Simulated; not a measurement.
**Charge state +1 of Si_Zn in ZnS (F-43m)**

One charge state (+1) of a substitutional impurity in ZnS (F-43m), run in a cell of 54 host atoms with 1 Zn taken out and 1 Si put in.

Calculated with an electronic-structure code; plane-wave PAW DFT, r2SCAN; relaxation and single points of a defect supercell at fixed charge in a uniform background.

## 1. The structure

The cell holds 54 atoms: 26 Zn, 27 S and 1 Si. Its edges and angles: a = 11.435 Å, b = 11.435 Å, c = 11.435 Å, α = 60.0°, β = 60.0°, γ = 60.0°. It derives from ZnS (space group F-43m). Nearest the centre at fractional (0.667, 0.333, 0.667): Si47 at 0.00 Å, S22 at 2.33 Å, S40 at 2.33 Å, S24 at 2.33 Å, S28 at 2.33 Å, Zn11 at 3.81 Å, Zn51 at 3.81 Å, Zn43 at 3.81 Å. The cell carries charge +1.

Coordinates:

```xyz
54
Lattice="0.0000 8.0855 8.0855 8.0855 0.0000 8.0855 8.0855 8.0855 0.0000" Properties=species:S:1:pos:R:3 pbc="T T T"
Zn    0.0000    0.0000    0.0000
S     4.0427    4.0427    4.0427
Zn    2.6952    2.6952    0.0000
S     6.7379    6.7379    4.0427
Zn    5.3903    5.3903    0.0000
S     9.4331    9.4331    4.0427
Zn    2.6952    0.0000    2.6952
S     6.7379    4.0427    6.7379
Zn    5.3903    2.6952    2.6952
S     9.4331    6.7379    6.7379
Zn    8.0855    5.3903    2.6952
S    12.1282    9.4331    6.7379
Zn    5.3903    0.0000    5.3903
S     9.4331    4.0427    9.4331
Zn    8.0855    2.6952    5.3903
S    12.1282    6.7379    9.4331
Zn   10.7806    5.3903    5.3903
S    14.8234    9.4331    9.4331
Zn    0.0000    2.6952    2.6952
S     4.0427    6.7379    6.7379
Zn    2.6952    5.3903    2.6952
S     6.7379    9.4331    6.7379
Zn    5.3903    8.0855    2.6952
S     9.4331   12.1282    6.7379
Zn    2.6952    2.6952    5.3903
S     6.7379    6.7379    9.4331
Zn    5.3903    5.3903    5.3903
S     9.4331    9.4331    9.4331
Zn    8.0855    8.0855    5.3903
S    12.1282   12.1282    9.4331
Zn    5.3903    2.6952    8.0855
S     9.4331    6.7379   12.1282
Zn    8.0855    5.3903    8.0855
S    12.1282    9.4331   12.1282
Zn   10.7806    8.0855    8.0855
S    14.8234   12.1282   12.1282
Zn    0.0000    5.3903    5.3903
S     4.0427    9.4331    9.4331
Zn    2.6952    8.0855    5.3903
S     6.7379   12.1282    9.4331
Zn    5.3903   10.7806    5.3903
S     9.4331   14.8234    9.4331
Zn    2.6952    5.3903    8.0855
S     6.7379    9.4331   12.1282
Zn    5.3903    8.0855    8.0855
S     9.4331   12.1282   12.1282
Si    8.0855   10.7806    8.0855
S    12.1282   14.8234   12.1282
Zn    5.3903    5.3903   10.7806
S     9.4331    9.4331   14.8234
Zn    8.0855    8.0855   10.7806
S    12.1282   12.1282   14.8234
Zn   10.7806   10.7806   10.7806
S    14.8234   14.8234   14.8234
```

Known beforehand: the electronic dielectric constant, 6.09, and the static one, 9.21, computed on the host (DFPT, PBEsol, on the r2SCAN cell), and a cell off the functional's own equilibrium shifts the ionic part.

The cell's shortest repeat is 11.4 Å.

The run is spin-polarised, with the moment locked to 1 μB.

## 2. Relaxation, r2SCAN

Each atom starts 0.05 Å or so off its site in a random direction: a symmetric start keeps its symmetry, and would miss off-centre moves and Jahn–Teller distortions. Forces are taken at one point at (¼, ¼, ¼). The cell holds 1 electron fewer than the neutral one, with a uniform background that keeps it neutral on the whole. The electron count is odd, so at least one spin is unpaired; this run locks the moment at 1 μB.

qp1_M1.relax/input.yaml reads:

```yaml
crystal:
  lattice:
    - [0.0, 2.69516123, 2.69516123]
    - [2.69516123, 0.0, 2.69516123]
    - [2.69516123, 2.69516123, 0.0]
  atoms:
    - { symbol: Zn, position: [0.0, 0.0, 0.0] }
    - { symbol: S, position: [0.75, 0.75, 0.75] }
  supercell: [3, 3, 3]
  defects: [{ substitution: { at: 46, symbol: Si } }]
total_charge: 1
basis:
  ecutwfc: 500
  xc_grid: 2
hamiltonian:
  xc: r2scan
  pseudopotentials: { kind: paw, paw: { folder: soft_1 } }
kpoints:
  mp_grid: { grid: [1, 1, 1], shift: [0.25, 0.25, 0.25] }
magnetization:
  spin_polarized: true
  initial_magnetization: 1
  spin_locking: { lock_magnetization: hard }
scf:
  occupations: { method: fixed }
  max_iter: 80
output:
  forces: true
  charged_corrections: { epsilon: 6.09, static_epsilon: 9.21 }
relax:
  f_tol: 0.02
  max_steps: 80
  random_displacement: { amplitude: 0.05, seed: 5900 }
checkpoint:
  write: "../qp1_M1.relax.run"
  compress: false
  write_wavefunctions: true
  write_every: 100000
```

Launch:

```
$ dft run input.yaml --threads 4 --pin off --max-ram 15073MiB --backend cpu --events-out ev --progress --plain --runs-dir out
```

Numbers of over 12 decimals in the logs are rounded to 6 here.

Output:

```text
[... repeated set-up lines and file paths are left out, and long positions are rounded to six places ...]
Warning: This run holds its total moment fixed (magnetization.spin_locking.lock_magnetization: hard) and mixes its density by anderson or broyden (scf.mixing.algorithm, typed or taken by auto). [...]
Engine: dft, x86_64-unknown-linux-gnu
Pseudopotentials: kind: paw
Pseudopotential: Zn, paw, valence charge 12, recommended cutoff 500 eV (meta_gga), soft_1/Zn.paw
Pseudopotential: S, paw, valence charge 6, recommended cutoff 500 eV (meta_gga), soft_1/S.paw
Pseudopotential: Si, paw, valence charge 4, recommended cutoff 500 eV (meta_gga), soft_1/Si.paw
Functional definition: r2SCAN
  parameter k0 = 0.174
  parameter k1 = 0.065
  parameter a1 = 4.9479
  exchange = r2scan_x(k0 = k0, k1 = k1, a1 = a1)
  correlation = r2scan_c
Crystal: 54 atoms, lattice volume = 1057.178 Å³
Basis set: ecut = 500 eV, 26813 PW (Γ), exchange–correlation on 180×180×180 points (8 copies of the dense FFT grid, shifted against one another)
Bands: 293, of which v1, the nominal top of the filled ones, is band 239 counted from 1 (238 counted from 0)
Symmetry: 1 space group operations
k-points: 1
Non-local potential: Zn, projectors of the file, l = 0: 2, l = 1: 2, l = 2: 3, l = 3: 1
Non-local potential: S, projectors of the file, l = 0: 2, l = 1: 2, l = 2: 1
Non-local potential: Si, projectors of the file, l = 0: 2, l = 1: 2, l = 2: 1
PAW form: soft (Blöchl's): semilocal exchange-correlation on the pseudo side does not see the compensation charge
PAW frozen core: Zn, regenerated for the run's functional (the file was generated under x = pbe(κ = 0.804, μ = 0.219515), c = pbe(β = 0.066725))
PAW frozen core: S, regenerated for the run's functional (the file was generated under x = pbe(κ = 0.804, μ = 0.219515), c = pbe(β = 0.066725))
PAW frozen core: Si, regenerated for the run's functional (the file was generated under x = pbe(κ = 0.804, μ = 0.219515), c = pbe(β = 0.066725))
PAW one-centre angular grid: Zn, 590 points (default); XC on 160 Gauss nodes
PAW one-centre angular grid: S, 302 points (default); XC on 160 Gauss nodes
PAW one-centre angular grid: Si, 302 points (default); XC on 160 Gauss nodes
Initial density: superposition of atomic densities (chi_scale 0.1, normalization cell, long waves kept (reshape's long-wave potential 0.16 eV rms))
Starting moments: Σ|m| = 1 μB on 54 of 54 sites
Initial wavefunctions: pseudopotential atomic-orbital guess
Functional: x = r2scan, c = r2scan; τ floored in thin density (d = 2e-4 eV/Å³)
SCF iter   1: F=—  HF=-111622.128228 eV  |F-HF|=—  |Δ(HF+E_count)|=         —  Δρ=3.28e-2 (↑3.03e-2 ↓3.28e-2)  dr2=2.82e1  dr2_τ=1.02e-1  dr2_m=3.32e-2  M=1.000 μB ∫|m|=1.003 μB  β_m=1.20  ethr=3.10e-3  ⟨swp⟩=5.0  Hψ=2142  notcnv=0  defer=98
preconditioner: auto → Resta (q_TF=auto, 2.389 Å⁻¹)  ε∞=5.3  [insulator: Δε(μ)=0.556 eV  Ē_g=12.075 eV  n_scr=258 (ndim 8)  ℏωp=24.9 eV  f_vac=0.000  ε∞_Penn≈5.3]
spin=Collinear: Resta preconditioning applied to the charge; magnetization (m = ρ↑ − ρ↓) channel mixes plain (no charge-response kernel on spin).
SCF iter   2: F=—  HF=-111618.237239 eV  |F-HF|=—  |Δ(HF+E_count)|=    3.89e0  Δρ=1.73e-2 (↑1.73e-2 ↓1.71e-2)  dr2=9.92e0  dr2_τ=1.50e-2  dr2_m=3.56e-3  M=1.000 μB ∫|m|=1.099 μB  β_m=1.20  ethr=3.10e-3  ⟨swp⟩=2.5  Hψ=1071  notcnv=0  defer=100  κ⁻¹=1.0e0(r=1)
SCF iter   3: F=—  HF=-111617.372292 eV  |F-HF|=—  |Δ(HF+E_count)|=   8.65e-1  Δρ=5.98e-3 (↑5.92e-3 ↓5.98e-3)  dr2=1.61e0  dr2_τ=3.54e-3  dr2_m=2.37e-3  M=1.000 μB ∫|m|=1.191 μB  β_m=1.20  ethr=2.08e-3  ⟨swp⟩=3.0  Hψ=1026  notcnv=0  defer=103  κ⁻¹=1.9e-2(r=2)
SCF iter   4: F=—  HF=-111617.322690 eV  |F-HF|=—  |Δ(HF+E_count)|=   4.96e-2  Δρ=2.49e-3 (↑2.19e-3 ↓2.49e-3)  dr2=1.93e-1  dr2_τ=1.18e-3  dr2_m=2.72e-3  M=1.000 μB ∫|m|=1.146 μB  β_m=1.20  ethr=3.38e-4  ⟨swp⟩=3.5  Hψ=1077  notcnv=0  defer=105  κ⁻¹=5.9e-3(r=3)
SCF iter   5: F=—  HF=-111617.372095 eV  |F-HF|=—  |Δ(HF+E_count)|=   4.94e-2  Δρ=1.77e-3 (↑1.77e-3 ↓1.71e-3)  dr2=9.93e-2  dr2_τ=3.20e-4  dr2_m=9.04e-5  M=1.000 μB ∫|m|=1.143 μB  β_m=1.20  ethr=4.05e-5  ⟨swp⟩=3.0  Hψ=493  notcnv=0  defer=105  κ⁻¹=1.6e-3(r=4)
SCF iter   6: F=—  HF=-111617.370765 eV  |F-HF|=—  |Δ(HF+E_count)|=   1.33e-3  Δρ=4.79e-4 (↑4.33e-4 ↓4.79e-4)  dr2=9.18e-3  dr2_τ=5.93e-5  dr2_m=1.05e-4  M=1.000 μB ∫|m|=1.144 μB  β_m=1.20  ethr=2.08e-5  ⟨swp⟩=3.5  Hψ=947  notcnv=0  defer=105  κ⁻¹=2.2e-4(r=5)
SCF iter   7: F=—  HF=-111617.371283 eV  |F-HF|=—  |Δ(HF+E_count)|=   5.18e-4  Δρ=4.07e-4 (↑4.07e-4 ↓3.92e-4)  dr2=4.89e-3  dr2_τ=2.06e-5  dr2_m=5.43e-6  M=1.000 μB ∫|m|=1.143 μB  β_m=1.20  ethr=1.92e-6  ⟨swp⟩=2.0  Hψ=1012  notcnv=0  defer=105  κ⁻¹=4.0e-5(r=6)
SCF iter   8: F=—  HF=-111617.373356 eV  |F-HF|=—  |Δ(HF+E_count)|=   2.07e-3  Δρ=1.46e-4 (↑1.46e-4 ↓1.18e-4)  dr2=5.70e-4  dr2_τ=3.64e-6  dr2_m=9.38e-6  M=1.000 μB ∫|m|=1.146 μB  β_m=1.20  ethr=1.02e-6  ⟨swp⟩=2.0  Hψ=967  notcnv=0  defer=105  κ⁻¹=6.7e-6(r=7)
SCF iter   9: F=—  HF=-111617.373678 eV  |F-HF|=—  |Δ(HF+E_count)|=   3.22e-4  Δρ=1.70e-4 (↑1.63e-4 ↓1.70e-4)  dr2=6.11e-4  dr2_τ=1.40e-6  dr2_m=7.69e-7  M=1.000 μB ∫|m|=1.146 μB  β_m=1.20  ethr=1.19e-7  ⟨swp⟩=2.0  Hψ=949  notcnv=0  defer=105  κ⁻¹=1.9e-6(r=8)
SCF iter  10: F=—  HF=-111617.373582 eV  |F-HF|=—  |Δ(HF+E_count)|=   9.60e-5  Δρ=7.01e-5 (↑7.01e-5 ↓6.98e-5)  dr2=1.34e-4  dr2_τ=3.50e-7  dr2_m=7.36e-7  M=1.000 μB ∫|m|=1.145 μB  β_m=1.20  ethr=1.19e-7  ⟨swp⟩=2.0  Hψ=488  notcnv=0  defer=105  κ⁻¹=2.0e-6(r=8)
SCF iter  11: F=—  HF=-111617.373451 eV  |F-HF|=—  |Δ(HF+E_count)|=   1.31e-4  Δρ=2.11e-5 (↑2.11e-5 ↓2.06e-5)  dr2=9.52e-6  dr2_τ=5.06e-8  dr2_m=1.28e-7  M=1.000 μB ∫|m|=1.145 μB  β_m=1.20  ethr=2.81e-8  ⟨swp⟩=2.0  Hψ=942  notcnv=0  defer=105  κ⁻¹=2.2e-6(r=8)
SCF iter  12: F=—  HF=-111617.373469 eV  |F-HF|=—  |Δ(HF+E_count)|=   1.80e-5  Δρ=1.20e-5 (↑1.18e-5 ↓1.20e-5)  dr2=2.95e-6  dr2_τ=1.96e-8  dr2_m=6.34e-8  M=1.000 μB ∫|m|=1.145 μB  β_m=1.20  ethr=2.00e-9  ⟨swp⟩=4.0  Hψ=1971  notcnv=0  κ⁻¹=1.4e-5(r=8)
SCF iter  13: F=-111617.373478 eV  HF=-111617.373478 eV  |F-HF|=4.14e-7  |Δ(HF+E_count)|=   8.40e-6  Δρ=7.76e-6 (↑7.36e-6 ↓7.76e-6)  dr2=1.33e-6  dr2_τ=4.37e-9  dr2_m=1.31e-8  M=1.000 μB ∫|m|=1.145 μB  ethr=6.18e-10  ⟨swp⟩=4.0  Hψ=1618  notcnv=0
SCF 1 converged in 13 iterations: F = -111617.373478 eV  dr2 = 1.33e-6
  greatest PAW one-centre occupation: 0.984 electrons in one spin orbital (limit 2), on the Zn atom at site 44 (counted from 0), in its partial waves of l = 2
[...]
SCF iter   4: F=—  HF=-111618.267684 eV  |F-HF|=—  |Δ(HF+E_count)|=   3.87e-5  Δρ=2.62e-5 (↑2.03e-5 ↓2.62e-5)  dr2=2.09e-5  dr2_τ=9.42e-8  dr2_m=1.17e-6  M=1.000 μB ∫|m|=1.134 μB  β_m=1.20  ethr=5.70e-8  ⟨swp⟩=3.0  Hψ=957  notcnv=0  defer=101  κ⁻¹=4.4e-3(r=3)
SCF iter   5: F=—  HF=-111618.268333 eV  |F-HF|=—  |Δ(HF+E_count)|=   6.49e-4  Δρ=1.24e-5 (↑1.24e-5 ↓1.19e-5)  dr2=7.36e-6  dr2_τ=2.44e-8  dr2_m=6.32e-8  M=1.000 μB ∫|m|=1.134 μB  β_m=1.20  ethr=4.38e-9  ⟨swp⟩=3.5  Hψ=1174  notcnv=0  defer=100  κ⁻¹=1.3e-3(r=4)
SCF iter   6: F=—  HF=-111618.268334 eV  |F-HF|=—  |Δ(HF+E_count)|=   6.77e-7  Δρ=7.63e-6 (↑6.94e-6 ↓7.63e-6)  dr2=2.71e-6  dr2_τ=1.22e-8  dr2_m=3.06e-8  M=1.000 μB ∫|m|=1.134 μB  β_m=1.20  ethr=1.54e-9  ⟨swp⟩=2.5  Hψ=1162  notcnv=0  defer=100  κ⁻¹=7.5e-4(r=5)
SCF iter   7: F=—  HF=-111618.268334 eV  |F-HF|=—  |Δ(HF+E_count)|=   4.48e-7  Δρ=2.67e-6 (↑2.60e-6 ↓2.67e-6)  dr2=2.93e-7  dr2_τ=1.47e-9  dr2_m=1.20e-8  M=1.000 μB ∫|m|=1.134 μB  β_m=1.20  ethr=5.68e-10  ⟨swp⟩=2.5  Hψ=964  notcnv=0  defer=100  κ⁻¹=7.6e-5(r=6)
SCF iter   8: F=—  HF=-111618.268334 eV  |F-HF|=—  |Δ(HF+E_count)|=   1.52e-7  Δρ=1.75e-6 (↑1.75e-6 ↓1.65e-6)  dr2=1.33e-7  dr2_τ=4.99e-10  dr2_m=1.50e-9  M=1.000 μB ∫|m|=1.134 μB  β_m=1.20  ethr=2.10e-11  ⟨swp⟩=5.0  Hψ=2198  notcnv=0  κ⁻¹=2.4e-5(r=7)
SCF iter   9: F=-111618.268334 eV  HF=-111618.268334 eV  |F-HF|=5.12e-9  |Δ(HF+E_count)|=   5.71e-8  Δρ=7.42e-7 (↑7.42e-7 ↓7.20e-7)  dr2=2.29e-8  dr2_τ=6.61e-11  dr2_m=4.48e-10  M=1.000 μB ∫|m|=1.134 μB  ethr=2.10e-11  ⟨swp⟩=4.5  Hψ=2206  notcnv=0
SCF 8 converged in 9 iterations: F = -111618.268334 eV  dr2 = 2.29e-8
relax step   8: F+E_penalty+E_count = -111618.26833417 eV  Δ(F+E_penalty+E_count) = -1.024e-3 eV  max|allowed force component| = 9.984e-3 eV/Å  Δτ_max = 0.0127 Å  (9 SCF iters, accepted)
NSCF: frozen V_eff on 1 k-points
the band table was solved once a step of the walk had ended and its energy, with any forces and stress, was formed, with the checks that follow a solve (2606 applications of the Hamiltonian). They found nothing against the state; [...]
iter 1 solved again at ethr=4.81e-12 eV; its pass at ethr=3.10e-3 eV (dr2=2.30e-8 eV) is discarded
SCF iter   1: F=—  HF=-111618.268334 eV  |F-HF|=—  |Δ(HF+E_count)|=         —  Δρ=7.42e-7 (↑7.42e-7 ↓7.19e-7)  dr2=2.29e-8  dr2_τ=6.61e-11  dr2_m=4.48e-10  M=1.000 μB ∫|m|=1.134 μB  β_m=1.20  ethr=4.81e-12  ⟨swp⟩=2.0  Hψ=2101  notcnv=0
SCF iter   2: F=-111618.268334 eV  HF=-111618.268334 eV  |F-HF|=4.02e-9  |Δ(HF+E_count)|=   3.25e-9  Δρ=5.56e-7 (↑5.56e-7 ↓5.37e-7)  dr2=1.48e-8  dr2_τ=3.38e-11  dr2_m=3.57e-11  M=1.000 μB ∫|m|=1.134 μB  ethr=4.81e-12  ⟨swp⟩=3.5  Hψ=1509  notcnv=0
SCF 9 converged in 2 iterations: F = -111618.268334 eV  dr2 = 1.48e-8
NSCF: frozen V_eff on 1 k-points
the band table was solved once a step of the walk had ended and its energy, with any forces and stress, was formed, with the checks that follow a solve (1838 applications of the Hamiltonian). They found nothing against the state; [...]
SCF converged after 2 iterations
Stability not checked: this state was not tested for a lower state beside it, because the mixer in use, unlike msr1, does not test its closes by its own steps (another_mixer; see scf.mixing.algorithm and scf.lower_state_search)
Magnetization: 1.0000 μB (239.0000 up, 238.0000 down)
Absolute magnetization: 1.1403 μB (∫|ρ↑−ρ↓|, with the PAW one-centre terms)
Spin contamination: 0.0050 ħ² per cell (⟨S²⟩ above its minimum at these occupations)
Per-site moments (μB) at R_I (Å): [(3.64337581592113e-5, 0.959976), (0.00747619, 0.956679), (-5.94946456185082e-6, 0.956007), [... 51 left out ...]
Free energy (F): -111618.268334 eV
Harris-Foulkes:  -111618.268334 eV  (|F-HF|=4.02e-9)
Internal energy: -111618.268334 eV  (E = F + TS)
E sigma→0 (E₀):  -111618.268334 eV
Fermi energy:    7.376903 (↑ 7.376903, ↓ 5.521339) eV
--- Per-component energies (eV) ---
  E_band       = -35.631505
  E_kinetic    = 6689.444022
  E_local      = -59735.307186  (includes V_loc(G=0)·N_el)
  E_nonlocal   = 22433.858646
  E_hartree    = 22895.802214
  E_xc         = -4130.885269
  E_vxc        = -3780.266300  (∫ρ·V_xc dr)
  E_paw        = -67001.929209  (= ΣΔE_a)
  E_vpaw       = -11617.761852  (= ΣTr[D̂ρ^β])
  E_aug_tail   = 0.001829  (compensation charges beyond the density's cutoff)
  E_vtau       = 182.795652  (kinetic-family band-sum trace: ∫τ·v_τ [+ j·A + Jᵃ·Aᵃ] dr)
  E_ewald      = -32761.465207
  E_core_change = -7.788173  (= ΣΔE_core)
  E_smearing   = -0.000000  (= −TS)
  E_closure    = -0.000000  (closes the sum)
  E_deformation_potential = 11.931048  (in the stress; not in F)
  Σ components = -111618.268334   (vs F -111618.268334, Δ=0.00e0)
--- Forces (eV/Å), atoms counted from 1 ---
  atom   1  Zn     0.00037704     0.00008513     0.00011219
  atom   2  S     -0.00124937     0.00540051    -0.00117052
  [... 8 atoms left out ...]
  atom  11  Zn     0.00289792     0.00004501     0.00077115
  [... 10 atoms left out ...]
  atom  22  S     -0.00436143     0.00369936     0.00031199
  [... 1 atom left out ...]
  atom  24  S      0.00140000     0.00218047    -0.00845719
  atom  25  Zn    -0.00125862    -0.00143139    -0.00076812
  [... 2 atoms left out ...]
  atom  28  S     -0.00434858     0.00337252    -0.00078355
  [... 6 atoms left out ...]
  atom  35  Zn    -0.00053958    -0.00053389     0.00191564
  [... 4 atoms left out ...]
  atom  40  S     -0.00450549    -0.00426010    -0.00061623
  [... 2 atoms left out ...]
  atom  43  Zn    -0.00005133    -0.00166213     0.00043324
  [... 3 atoms left out ...]
  atom  47  Si     0.00505266    -0.00373647     0.00998444
  [... 5 atoms left out ...]
  atom  53  Zn    -0.00250253    -0.00365893    -0.00133373
  [... 1 atom left out ...]
  max |Σ_I F_I| component: 5.37e-4 eV/Å
--- Charged-cell corrections in eV (Makov–Payne, q = +1.000 e, ε = 9.210) ---
  F (periodic)     = -111618.268334  (uncorrected; the corrections below are reported, never added to it)
  E_corr1          = +0.221642  (monopole, q²α_M/2εL)
  F Makov-Payne    = -111618.046692  (F + E_corr1; no measured alignment; for a localised charge, not one spread in a band: unchecked)
  no potential alignment in this run, which stands beside a crystal: run the host's input off dft write-host-input, and read the two finished runs by dft place-levels (neither reads a slab, a wire or a sheet, whose cell leaves a vacuum)
--- Band table (eV) ---
  k-point 0 ↑: bands = ["-8.5018", "-7.8828", "-7.6609", "-7.6571", [... 285 left out ...] "12.7954", "12.7975", "12.7981", "12.8917"]
  k-point 0 ↓: bands = ["-8.3659", "-7.8598", "-7.6191", "-7.5412", [... 285 left out ...] "12.8098", "12.8104", "12.8109", "12.9108"]
--- Relaxed structure (8 steps of the walk, 6 accepted, 0 SCFs on fresh bases) ---
  F+E_penalty+E_count = -111618.26833417 eV   max|allowed force component| = 9.984e-3 eV/Å
  atoms:
    - { symbol: Zn, position: [-0.000306, -0.001913, -0.000305] }
    - { symbol: S, position: [0.251343, 0.249652, 0.251315] }
    [... 8 atoms left out ...]
    - { symbol: Zn, position: [0.002275, 0.333301, 0.666337] }
    [... 10 atoms left out ...]
    - { symbol: S, position: [0.593108, 0.260148, 0.593027] }
    [... 1 atom left out ...]
    - { symbol: S, position: [0.580181, 0.247179, 0.918335] }
    - { symbol: Zn, position: [0.325526, 0.334184, 0.003091] }
    [... 2 atoms left out ...]
    - { symbol: S, position: [0.579727, 0.585956, 0.580020] }
    [... 6 atoms left out ...]
    - { symbol: Zn, position: [0.325311, 0.670236, 0.667202] }
    [... 4 atoms left out ...]
    - { symbol: S, position: [0.918627, 0.246933, 0.580216] }
    [... 2 atoms left out ...]
    - { symbol: Zn, position: [0.666400, 0.333410, 0.002168] }
    [... 3 atoms left out ...]
    - { symbol: Si, position: [0.673038, 0.340220, 0.673079] }
    [... 5 atoms left out ...]
    - { symbol: Zn, position: [0.666237, 0.669350, 0.666337] }
    [... 1 atom left out ...]
```

It took 11 min on 4 threads of Intel Xeon Platinum 8259CL at 2.50GHz (Skylake/Cascade Lake), shared host; peak memory 4.9 GiB; 42 min of CPU time.

Step by step:

| step | energy less that of the first step (eV) | largest force component (eV/Å) |
| --- | --- | --- |
| 1 | 0.0000 | 0.8749 |
| 2 | -0.5861 | 0.5170 |
| 3 | -0.8445 | 0.2290 |
| 4 | -0.8871 | 0.1031 |
| 5 | -0.8614 | 0.2216 |
| 6 | -0.8938 | 0.0354 |
| 7 | -0.8936 | 0.0487 |
| 8 | -0.8949 | 0.0100 |

Relaxation steps 5, 7 were tried and not accepted.

The atoms that moved most (Å, from the sites as typed, ahead of the random displacement, the mean shift of all atoms taken out):

| atom | dx | dy | dz | length |
| --- | --- | --- | --- | --- |
| S22 | 0.160 | 0.160 | 0.161 | 0.277 |
| Si47 | 0.107 | 0.106 | 0.107 | 0.185 |
| Zn35 | 0.033 | -0.058 | -0.036 | 0.076 |
| Zn51 | -0.035 | -0.057 | 0.032 | 0.074 |
| Zn5 | -0.057 | 0.031 | -0.036 | 0.074 |
| Zn37 | -0.037 | 0.031 | -0.056 | 0.074 |
| Zn25 | 0.031 | -0.036 | -0.057 | 0.074 |
| Zn9 | -0.057 | -0.034 | 0.030 | 0.073 |

The largest force component ends at 0.0100 eV/Å, within the tolerance of 0.02 eV/Å. The energy fell by 0.89 eV, counted from the randomly displaced start.

Neighbours of Si47 at the end:

```
atom  distance (Å)
 S22         2.241
 S24         2.301
 S40         2.304
 S28         2.305
Zn53         3.688
Zn43         3.688
Zn11         3.688
 Zn9         3.879
Zn25         3.880
Zn51         3.880
Zn37         3.880
 Zn5         3.881
Zn35         3.881
```

[end of part 1 of 2]

[Logs are printed without paths, hosts, clocks, repeated set-up lines and the standing remarks that a program may print on its own settings, such as how far it seeks lower states.]

[Hosts, paths, dates, database ids (printed as entryN), source tags and the programs' standing remarks are cut or masked in the printed files.]

[A defect's name tells the site on which it was built; relaxed atoms can leave that site.]

[For some hosts the program warned that the k-mesh of the response run may be too coarse for force constants and the static dielectric constant; such warnings are not shown here.]
